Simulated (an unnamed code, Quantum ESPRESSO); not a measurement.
# Mode couplings of TiHg (P4/mmm) in a second program, part 5 of 6

Each step names its level of theory.

So far, highest frequency, solved or plainly interpolated (cm⁻¹): step 4 (phonons and couplings with ph.x: Fermi–Dirac smearing of …) 234; step 6 (cutoff 476.199 eV) 235. The relaxed cell has a = 2.965, c = 4.066 Å (conventional setting).

**7. Electron–phonon run: Fermi–Dirac smearing of 0.1 eV**

The cheapest meshes give a first estimate and the cost of a run.

This step: DFT PBEsol, scalar-relativistic, plane waves, PAW (unnamed code).

The input, input.yaml:

```yaml
crystal:
  lattice:
    - [2.964820608, 0.0, 0.0]
    - [0.0, 2.964820608, 0.0]
    - [0.0, 0.0, 4.0658192335]
  atoms:
    - { symbol: Ti, position: [0.5, 0.5, 0.5], spin: 0.37 }
    - { symbol: Hg, position: [0.0, 0.0, 0.0] }
kpoints:
  mp_grid: { grid: [6, 6, 4] }
hamiltonian:
  xc: pbesol
scf:
  occupations: { method: fermi_dirac, width: 0.1 }
output:
  eigenvalues: true
  populations: true
magnetization:
  spin_polarized: true
phonons:
  method: dfpt
  qmesh: [2, 2, 2]
  temperatures: { t_max: 1000, t_step: 50 }
  qpath:
    path:
      - [[0.0, 0.0, 0.0], [0.0, 0.5, 0.0], [0.5, 0.5, 0.0], [0.0, 0.0, 0.0], [0.0, 0.0, 0.5], [0.0, 0.5, 0.5], [0.5, 0.5, 0.5], [0.0, 0.0, 0.5]]
      - [[0.0, 0.5, 0.0], [0.0, 0.5, 0.5]]
      - [[0.5, 0.5, 0.0], [0.5, 0.5, 0.5]]
    npoints: 10
  electrical_resistivity:
    mesh: [8, 8, 8]
    temperatures: [20.0, 50.0, 77.0, 100.0, 150.0, 200.0, 300.0, 400.0, 600.0, 800.0]
  electron_occupations: "off"
```

Run with:

```
$ dft run input.yaml --threads 4 --pin off --max-ram 8192MiB --backend cpu --events-out ev --progress --plain --runs-dir out
```

Numbers of over 12 decimals in the logs are rounded to 6 here.

Log:

```text
[...]
Crystal: 2 atoms, lattice volume = 35.739 Å³
Basis set: ecut = 420 eV, 681 PW (Γ), exchange–correlation on 40×40×60 points (8 copies of the dense FFT grid, shifted against one another)
Bands: 21, of which v1, the nominal top of the filled ones, is band 16 counted from 1 (15 counted from 0)
Symmetry: 16 space group operations
[...]
k-points: 30 of 144
[...]
Starting moments: Σ|m| = 0.37 μB on 1 of 2 sites
[...]
SCF 1 converged in 22 iterations: F = -16142.197473 eV  dr2 = 1.27e-12
[...]
a single point of the input's cell can leave the moments in the input for a lower state (scf.lower_state_search): this run first made a single point of its cell. This run's own SCFs start from the density of the state that the single point found, with the moments in the input. The single point stayed on the moments in the input.
[...]
Stability of the state it starts from, as read at its close in the collinear treatment: not read negative (Ritz values of 1 − χ₀K, real part plus size of imaginary part, from 0.018 to 0.073, by its mixing steps under the symmetry group of the SCF that read it); its run was given moments
Starting moments: Σ|m| = 0.37 μB on 1 of 2 sites; this step starts from the density that it was given
iter 1 solved again at ethr=1.05e-9 eV; its pass at ethr=3.10e-3 eV (dr2=3.36e-7 eV) is discarded
[...]
SCF iter   2: F=-16142.197473 eV  HF=-16142.197473 eV  |F-HF|=7.28e-12  |Δ(HF+E_count)|=   6.69e-8  Δρ=8.37e-8 (↑8.37e-8 ↓3.50e-8)  dr2=6.47e-12  dr2_m=4.26e-13  M=0.186 μB ∫|m|=0.187 μB  ethr=1.00e-12  ⟨swp⟩=5.0  Hψ=6415  notcnv=0
SCF 2 converged in 2 iterations: F = -16142.197473 eV  dr2 = 6.47e-12
[...]
SCF iter   1: F=—  HF=-16142.197473 eV  |F-HF|=—  |Δ(HF+E_count)|=         —  Δρ=4.78e-8 (↑4.78e-8 ↓4.57e-8)  dr2=5.24e-13  dr2_m=3.64e-13  M=0.186 μB ∫|m|=0.187 μB  β_m=0.30  ethr=4.73e-9  ⟨swp⟩=3.2  Hψ=8345  notcnv=0
eigensolver tolerance schedule: the retry pair's looser diagonalisation over-reported the residual by 2883077.65 of it (diagonalisation noise at an unbounded share of the residual, at the tolerance the schedule requests for it); recorded, not acted on — ethr = c·dr2/N_el stays at c = 1.0e-1
[...]
spin=Collinear: Kerker preconditioning applied to the charge; magnetization (m = ρ↑ − ρ↓) channel mixes plain (no charge-response kernel on spin).
SCF iter   2: F=-16142.197473 eV  HF=-16142.197473 eV  |F-HF|=0.00e0  |Δ(HF+E_count)|=  8.19e-11  Δρ=8.22e-8 (↑8.22e-8 ↓3.54e-8)  dr2=5.89e-12  dr2_m=4.21e-13  M=0.186 μB ∫|m|=0.187 μB  ethr=1.00e-12  ⟨swp⟩=5.8  Hψ=4575  notcnv=0
SCF 3 converged in 2 iterations: F = -16142.197473 eV  dr2 = 5.89e-12
phonons: the bands overlap, so this run is a metal and interpolates without the dipole-dipole term. If the crystal is really an insulator or semiconductor, its LO-TO splitting is missing
NSCF: frozen V_eff on 30 k-points
[...]
DFPT response loops at q = (0, 0, 0) (fractional): preconditioner auto → Kerker (q_TF=auto, 2.679 Å⁻¹) (partly filled bands, converged f_vac=0.000); β = 1.00, the filter's whole step (`scf.mixing.beta` (0.30) is not read by the response loops under this deck's `scf.mixing.preconditioner`; to damp them name `kerker` or `kerker_dos`, under which they read `scf.mixing.beta`, and type it under 1.00, their step now; both keys bind the ground state too); Broyden in place of MSR1
[...]
SCF iter   2: F=-16142.197473 eV  HF=-16142.197473 eV  |F-HF|=1.82e-12  |Δ(HF+E_count)|=   6.69e-8  Δρ=8.36e-8 (↑8.36e-8 ↓3.53e-8)  dr2=6.49e-12  dr2_m=4.26e-13  M=0.186 μB ∫|m|=0.187 μB  ethr=1.00e-12  ⟨swp⟩=1.4  Hψ=3773  notcnv=0
SCF 4 converged in 2 iterations: F = -16142.197473 eV  dr2 = 6.49e-12
[...]
SCF converged after 2 iterations
Magnetization: 0.1861 μB (16.0931 up, 15.9069 down)
Absolute magnetization: 0.1866 μB (∫|ρ↑−ρ↓|, with the PAW one-centre terms)
[...]
Per-site moments (μB) at R_I (Å): [(0.143979, 1.204599), (0.00620382, 1.204599)]
Free energy (F): -16142.197473 eV
[...]
Internal energy: -16142.104856 eV  (E = F + TS)
E sigma→0 (E₀):  -16142.151165 eV
Entropy (-TS):   -0.092617 eV (-46.308 meV/atom)
Fermi energy:    16.933165 eV
[...]
--- Band table (eV; the first three rows and the last of 60) ---
  k-point 0 ↑: bands = [... 12 lower, 9.9056, 10.4330, 16.3184, 16.5067, 17.8834, 18.9550, 18.9550, 19.5294, ... 1 higher]
  k-point 1 ↑: bands = [... 12 lower, 9.9325, 10.4412, 14.4451, 16.1729, 17.6271, 18.5476, 18.5476, 19.4960, ... 1 higher]
  k-point 2 ↑: bands = [... 12 lower, 10.3589, 10.4495, 12.0703, 16.0302, 17.5196, 18.2010, 18.2010, 19.4628, ... 1 higher]
  k-point 29 ↓: bands = [... 12 lower, 11.1997, 14.7952, 15.2342, 15.2342, 18.4495, 18.6295, 20.4319, 22.7403, ... 1 higher]
--- Phonons (Γ-DFPT): 4 representative perturbations + reference (Σ response iterations 16) ---
  ASR residual: 1.495e-3 → 0.000e0 eV/Å²; symmetrization residual: 5.697e-7 eV/Å²
  ASR residual per site (eV/Å²): 1.49e-3 3.60e-6
  Γ frequencies (cm⁻¹): 0.00 0.00 0.00 150.33 150.33 193.40
--- Phonons (arbitrary-q DFPT): 6 irreducible q on the 2×2×2 mesh ---
  q = [0.0000, 0.0000, 0.0000] (star 1, of the zone-centre solve; hermiticity 2.14e-7, symmetrization 1.02e-12): -0.00 -0.00 0.00 150.33 150.33 193.40
  q = [0.0000, 0.0000, -0.5000] (star 1, 4 solved perturbations in 156 linear systems a pass and spin channel, the states on 48 of 144 k-point pairs; hermiticity 9.81e-14, symmetrization 2.45e-13): 67.38 67.38 101.91 161.34 161.34 198.02
  q = [0.0000, -0.5000, 0.0000] (star 2, 6 solved perturbations on 48 of 144 k-point pairs; hermiticity 1.56e-12, symmetrization 7.69e-13): 63.26 76.59 138.37 149.60 193.31 196.04
[...]
sum rule: each row above includes the acoustic sum rule's correction from the zone centre's row sums; it moved no ω² by more than (2.91 cm⁻¹)²
  mesh force constants: q→R imaginary residual 1.90e-17; ASR residual 1.495e-3 → 0.000e0 eV/Å²; symmetrization residual 2.665e-15 eV/Å²
  interpolated dispersion: 93 rows × 6 modes
  density of states and harmonic sums: on the 22×22×16 q-mesh, interpolated from the force constants of a 2×2×2 supercell (no non-analytic term)
  largest difference from the sums on the solved wave vectors: F 7.92e-2 eV, S 1.12e-4 and C_V 3.23e-5 eV/K
  zero-point energy: 0.049111 eV/cell   skipped modes (ω ≤ 0): 3   left out of the sums: 6.46e-5 of the cell's modes: C_V's classical limit lies that fraction below 3 k_B per atom; for a crystal, a wire or a layer, F and S can be off by more, and a phonons.interpolated_qmesh denser along its periods is the remedy for the sampling
--- Electrical resistivity: potentials and phonons of a 2×2×2 supercell ---
  scattering by harmonic phonons alone, with no dipole-dipole term; scattering by other electrons, impurities, surfaces and spin disorder is left out, and so is spin–orbit coupling
  the resistivity is that of a variational response, whose dependence on the energy is improved iteratively
  at the Fermi level of each mesh (of a tensor a third of its trace):
           mesh   spin    states/(eV spin)  plasma energy (eV)         λ      λ_tr    ħω_log (meV)
          8×8×8     up              1.1440              3.4823    5.2439    3.0439          11.424
          8×8×8   down              1.2794              3.7695    9.1557    4.0059          11.393
          4×4×4     up              0.9309              2.6626    2.8719    2.3679          13.378
          4×4×4   down              0.9587              2.6379    3.0872    2.5269          13.093
  resistivity on the deck's mesh, µΩ·cm:
     T (K)       trace/3  mesh converged            xx            yy            zz    lowest order   relaxation time
     20.00     2.4610e-1              no     1.9315e-1     1.9315e-1     3.5201e-1       9.0972e-1         2.7653e-1
     50.00      5.0724e0              no      4.0733e0      4.0733e0      7.0706e0        1.4021e1          5.3280e0
     77.00      1.2774e1              no      1.0373e1      1.0373e1      1.7578e1        3.0518e1          1.3200e1
    100.00      1.9863e1              no      1.6190e1      1.6190e1      2.7210e1        4.4585e1          2.0415e1
    150.00      3.4844e1              no      2.8477e1      2.8477e1      4.7579e1        7.3961e1          3.5658e1
    200.00      4.9102e1              no      4.0156e1      4.0156e1      6.6993e1        1.0218e2          5.0178e1
    300.00      7.6672e1              no      6.2701e1      6.2701e1      1.0461e2        1.5722e2          7.8275e1
    400.00      1.0393e2              no      8.4960e1      8.4960e1      1.4188e2        2.1196e2          1.0606e2
    600.00      1.5858e2              no      1.2955e2      1.2955e2      2.1664e2        3.2214e2          1.6181e2
    800.00      2.1298e2              no      1.7390e2      1.7390e2      2.9113e2        4.3192e2          2.1739e2
  mean free path at 20 K (of a tensor a third of its trace): 1135 nm by what each carries, 413 by the Fermi surface alone
  Hall coefficient in a weak field at 20 K (a third of the trace): 4.047e-10 m³/C (how far it moves between the two finest meshes is not known); by each state's relaxation time: 4.424e-10 m³/C; by a constant relaxation time: 1.135e-10 m³/C
[...]
the resistivity times a path that all electrons share, by the Fermi surface of the deck's mesh alone (a third of the trace): 1.099e-15 Ω·m²
  not converged in the mesh (λ; λ_tr; the resistivity at 20 K by 221.08 %; the resistivity at 50 K by 366.87 %; the resistivity at 77 K by 363.95 %; the resistivity at 100 K by 359.76 %; the resistivity at 150 K by 357.41 %; the resistivity at 200 K by 359.15 %; the resistivity at 300 K by 361.69 %; the resistivity at 400 K by 357.86 %; the resistivity at 600 K by 334.87 %; the resistivity at 800 K by 300.11 %): betw [...]
  vibrations of 8 cells: unjudged by the run; compare a larger repeat
  the changes of the potential over all sites missed a rigid shift's by 0.00 % (the site terms' by 0.00 %)
  between the force constants' wavevectors the phonons are obtained by Fourier interpolation alone: phonons.electron_occupations is off
--- Löwdin populations: 2 sites ---
  site symbol       q [e]    m [muB]
     0     Ti     12.1535     0.1775
     1     Hg     19.1710     0.0001
  spilling = 0.021110 (of n_electrons = 32.000000)
```

Wall time 94 s (4 threads of Arm Neoverse V2, shared host); peak memory 0.66 GiB.

Numbers from this step:

```yaml
magnetization: 0.1861 μB
absolute_magnetization: 0.1866 μB
site_moments: 0.1440, 0.006204 μB
zero_point_energy: 0.04911 eV/cell
share_of_imaginary_modes_in_the_plain_interpolation_between_solved_wavevectors: 0
highest_frequency_solved_or_plainly_interpolated: 229.7 cm⁻¹
debye_temperature_second_moment: 265 K
resistivity_at_300_k: 76.67 μΩ cm, mean of the axes
resistivity_times_mean_free_path: 6.479, 6.479, 20.02 × 10⁻¹⁶ Ω m² (xx, yy, zz)
coupling_lambda_by_branch: 0.703, 1.05, 5.15, 0.143, 0.161, 0.102 (branches by rank of frequency)
coupling_constant_lambda_spin_up: 5.244
coupling_constant_lambda_spin_down: 9.156
log_mean_phonon_energy_omega_log_spin_up: 11.42 meV
log_mean_phonon_energy_omega_log_spin_down: 11.39 meV
density_of_states_at_the_fermi_level_spin_up: 1.144 states/eV a spin and cell
density_of_states_at_the_fermi_level_spin_down: 1.279 states/eV a spin and cell
```

Solved on the 2×2×2 mesh alone; all other wavevectors are interpolated. Phonon branches along the path, in cm⁻¹:

| point | branch 1 | branch 2 | branch 3 | branch 4 | branch 5 | branch 6 |
| --- | --- | --- | --- | --- | --- | --- |
| Γ | 0 | 0 | 0 | 150 | 150 | 193 |
| halfway | 45 | 55 | 98 | 150 | 173 | 194 |
| X | 63 | 77 | 138 | 150 | 193 | 196 |
| halfway | 75 | 87 | 121 | 160 | 195 | 212 |
| M | 74 | 106 | 106 | 114 | 230 | 230 |
| halfway | 63 | 86 | 100 | 179 | 180 | 187 |
| Γ | 0 | 0 | 0 | 150 | 150 | 193 |
| halfway | 49 | 49 | 72 | 155 | 155 | 196 |
| Z | 67 | 67 | 102 | 161 | 161 | 198 |
| halfway | 65 | 82 | 84 | 142 | 185 | 200 |
| R | 63 | 71 | 92 | 119 | 203 | 203 |
| halfway | 80 | 91 | 101 | 172 | 194 | 207 |
| A | 88 | 112 | 112 | 183 | 212 | 212 |
| halfway | 79 | 80 | 93 | 175 | 182 | 196 |
| Z | 67 | 67 | 102 | 161 | 161 | 198 |
| jump to X | 63 | 77 | 138 | 150 | 193 | 196 |
| halfway | 63 | 74 | 116 | 135 | 198 | 200 |
| R | 63 | 71 | 92 | 119 | 203 | 203 |
| jump to M | 74 | 106 | 106 | 114 | 230 | 230 |
| halfway | 81 | 108 | 108 | 153 | 221 | 221 |
| A | 88 | 112 | 112 | 183 | 212 | 212 |

The phonon branches as a text plot (rows in cm⁻¹):

```
    225 |          *****                                     **
    215 |         **   *                      **               **
    206 |        *                     *******  *         ***
    196 |******** *     *  *************  ** *   **********
    187 |    *  **       **           *     ********            *
    177 |   *            **          *             **
    167 |  *     *      * **        *               ***        *
    158 | *     * *        **   *****      *          **
    148 |*******             ***     *                  **
    139 |     **   *                  *   *             *     *
    129 |       **     *                                 **
    120 |    *    * * *                ***                 ***
    110 |   *      *****                     ****         *  ****
    100 |          ** ****        **       ***  ***    *   *
     91 |         *     ***      *  ** ****   ** *** **     *   *
     81 |  *   * *                   **    ***  ******        **
     72 |    ** ********* **    *  **  ****         **********
     62 |   * **         * *     ** ******              *****
     53 |   **            * *   *
     43 | **               **  *
     33 |  *                *  *
     24 |**                  *
     14 |*                   **
      5 |
         Γ     X     M        Γ   Z     R      A      Z|X  R|M  A
```

One curve a spin channel. The Eliashberg function α²F by phonon energy:

| phonon energy (meV) | α²F up | α²F tr up | α²F down | α²F tr down |
| --- | --- | --- | --- | --- |
| 2 | 0.00294 | 6.5e-4 | 0.00448 | 0.00104 |
| 4 | 0.0729 | 0.0166 | 0.113 | 0.0265 |
| 6 | 0.592 | 0.186 | 1.05 | 0.305 |
| 8 | 1.77 | 1.02 | 2.95 | 1.25 |
| 10 | 1.10 | 0.625 | 1.92 | 0.881 |
| 12 | 3.96 | 2.58 | 7.20 | 3.34 |
| 14 | 4.55 | 2.80 | 8.92 | 3.92 |
| 16 | 2.32 | 0.991 | 3.99 | 1.14 |
| 18 | 0.104 | 0.119 | 0.122 | 0.144 |
| 20 | 0.364 | 0.282 | 0.579 | 0.401 |
| 22 | 0.415 | 0.440 | 0.659 | 0.625 |
| 24 | 0.876 | 0.745 | 0.917 | 0.793 |
| 26 | 0.182 | 0.195 | 0.117 | 0.157 |
| 28 | 0.0177 | 0.0203 | 0.0109 | 0.0163 |

Resistivity, by row:

| T (K) | ρ_xx (μΩ cm) | ρ_yy | ρ_zz | ρ by Ziman's lowest order, mean | ρ by relaxation times, mean | within 2 % of the coarser mesh |
| --- | --- | --- | --- | --- | --- | --- |
| 20 | 0.1931 | 0.1931 | 0.352 | 0.9097 | 0.2765 | no |
| 50 | 4.073 | 4.073 | 7.071 | 14.02 | 5.328 | no |
| 77 | 10.37 | 10.37 | 17.58 | 30.52 | 13.2 | no |
| 100 | 16.19 | 16.19 | 27.21 | 44.59 | 20.42 | no |
| 150 | 28.48 | 28.48 | 47.58 | 73.96 | 35.66 | no |
| 200 | 40.16 | 40.16 | 66.99 | 102.2 | 50.18 | no |
| 300 | 62.7 | 62.7 | 104.6 | 157.2 | 78.27 | no |
| 400 | 84.96 | 84.96 | 141.9 | 212 | 106.1 | no |
| 600 | 129.6 | 129.6 | 216.6 | 322.1 | 161.8 | no |
| 800 | 173.9 | 173.9 | 291.1 | 431.9 | 217.4 | no |

Some points of the scattering mesh along the symmetry lines, up to three branches each (those of largest λ), at most 39 rows; the frequencies are those of the scattering step, which can differ from the solved and plainly interpolated ones; single rows converge slowly. Mode couplings:

| q1 | q2 | q3 | branch | ħω (meV) | λ_q | half width (meV) |
| --- | --- | --- | --- | --- | --- | --- |
| 0 | 0.5 | 0 | 3 | 17.16 | 17.3 | 19.4 |
| 0 | 0.5 | 0 | 5 | 23.97 | 0.165 | 0.361 |
| 0 | 0.5 | 0 | 6 | 24.31 | 0.0731 | 0.164 |
| 0.5 | 0.5 | 0 | 1 | 9.11 | 0.159 | 0.0502 |
| 0.5 | 0.5 | 0 | 4 | 14.09 | 0.569 | 0.43 |
| 0.5 | 0.5 | 0 | 5 | 28.48 | 0.0457 | 0.141 |
| 0 | 0 | 0.125 | 1 | 3.38 | 0.0245 | 0.00107 |
| 0 | 0 | 0.125 | 3 | 4.78 | 0.697 | 0.0606 |
| 0 | 0 | 0.125 | 6 | 24.07 | 0.0383 | 0.0845 |
| 0 | 0.125 | 0.5 | 3 | 11.89 | 0.305 | 0.164 |
| 0 | 0.125 | 0.5 | 5 | 20.98 | 0.0642 | 0.108 |
| 0 | 0.125 | 0.5 | 6 | 24.6 | 0.0318 | 0.0731 |
| 0.125 | 0.5 | 0.5 | 2 | 9.16 | 0.0467 | 0.0149 |
| 0.125 | 0.5 | 0.5 | 4 | 16.95 | 0.171 | 0.187 |
| 0.125 | 0.5 | 0.5 | 5 | 24.85 | 0.0819 | 0.193 |
| 0.375 | 0.375 | 0.5 | 4 | 23.46 | 0.0909 | 0.19 |
| 0.375 | 0.375 | 0.5 | 5 | 24.76 | 0.0737 | 0.172 |
| 0.375 | 0.375 | 0.5 | 6 | 25.04 | 0.081 | 0.193 |
| 0 | 0.5 | 0.125 | 3 | 16.33 | 14.2 | 14.4 |
| 0 | 0.5 | 0.125 | 5 | 24.14 | 0.0871 | 0.193 |
| 0 | 0.5 | 0.125 | 6 | 24.51 | 0.396 | 0.906 |
| 0.5 | 0.5 | 0 | 1 | 9.11 | 0.159 | 0.0502 |
| 0.5 | 0.5 | 0 | 4 | 14.09 | 0.569 | 0.43 |
| 0.5 | 0.5 | 0 | 5 | 28.48 | 0.0457 | 0.141 |
| 0.5 | 0.5 | 0.5 | 4 | 22.74 | 0.214 | 0.422 |
| 0.5 | 0.5 | 0.5 | 5 | 26.34 | 0.052 | 0.137 |
| 0.5 | 0.5 | 0.5 | 6 | 26.34 | 0.052 | 0.137 |

(Continued in part 6 of 6.)

[Logs are printed without paths, hosts, clocks, repeated set-up lines and the standing remarks that a program may print on its own settings, such as how far it seeks lower states.]

[Hosts, paths, dates, database ids (printed as entryN), source tags and the programs' standing remarks are cut or masked in the printed files.]

[This study's Quantum ESPRESSO runs used version 7.5.]
